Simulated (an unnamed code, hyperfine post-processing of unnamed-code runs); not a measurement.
# From spin density to shift: 31P in Li2MnP2O7

A spin-polarised calculation (DFT, PBEsol+U, plane-wave PAW, default files (PAW set soft_2), collinear spin, scalar-relativistic; the unnamed code) with all Mn moments parallel (S = 2.5 each) puts a spin density ρ↑ − ρ↓ of 0.2023 e/Å³, counted along the moments, at one P nucleus (2 Mn through links of 123° (2)). Take g = 2, spin-only moments and Θ = 0 K (a pure Curie law); γ/2π of 31P is 17.2515 MHz/T.

**Task.** Find the contact field, the hyperfine constant and the contact shift at 340 K and 250 K, supposing that the crystal is a paramagnet with these local moments at both.

1. A spin density ρ_s carries a moment density μB ρ_s, and the contact field is B_c = (2μ₀/3) μB ρ_s. For 1 e/Å³ that is 7.769 T, so B_c = 1.572 T.

2. With H = A S·I summed over the ions, A = γB_c/(2πS) = 17.2515 × 1.572 / 2.5 = 10.8 MHz.

3. In a field B0 the paramagnet reaches only a fraction of saturation, M/M_sat = g μB (S + 1) B0 / [3 k_B (T − Θ)]. At 340 K this is 4.6098e-03 per tesla, or 5.39 % at 11.7 T.

4. The shift is that fraction of B_c over B0, so B0 drops out: δ = 1.572 × 4.6098e-03 × 10⁶ = 7250 ppm at 340 K.

5. At 250 K it scales by (340 − Θ)/(250 − Θ) = 1.360, to 9860 ppm.

6. The sign says that the spin at the nucleus is parallel to the Mn moments, as where half-filled orbitals delocalise onto the site. Over this level and the 2 others of the session's ladder with the same moment and an open gap (any hybrids aside), the field runs from 1.57 to 1.88 T. Spin flips in this cell gave a rough Θ of -83 K, not relied on, which would scale the first shift by 0.80. Orbital and pseudocontact parts are not included.

Cost of the run (unnamed code, SCF and fields at the nuclei, PBEsol+U, spin-polarised, Li2MnP2O7, 24 atoms, k-mesh 4×4×4, cutoff 420 eV): 2.5 min of wall time on 4 threads of Arm Neoverse V1, shared host.

[Hosts, paths, dates, database ids (printed as entryN), source tags and the programs' standing remarks are cut or masked in the printed files.]
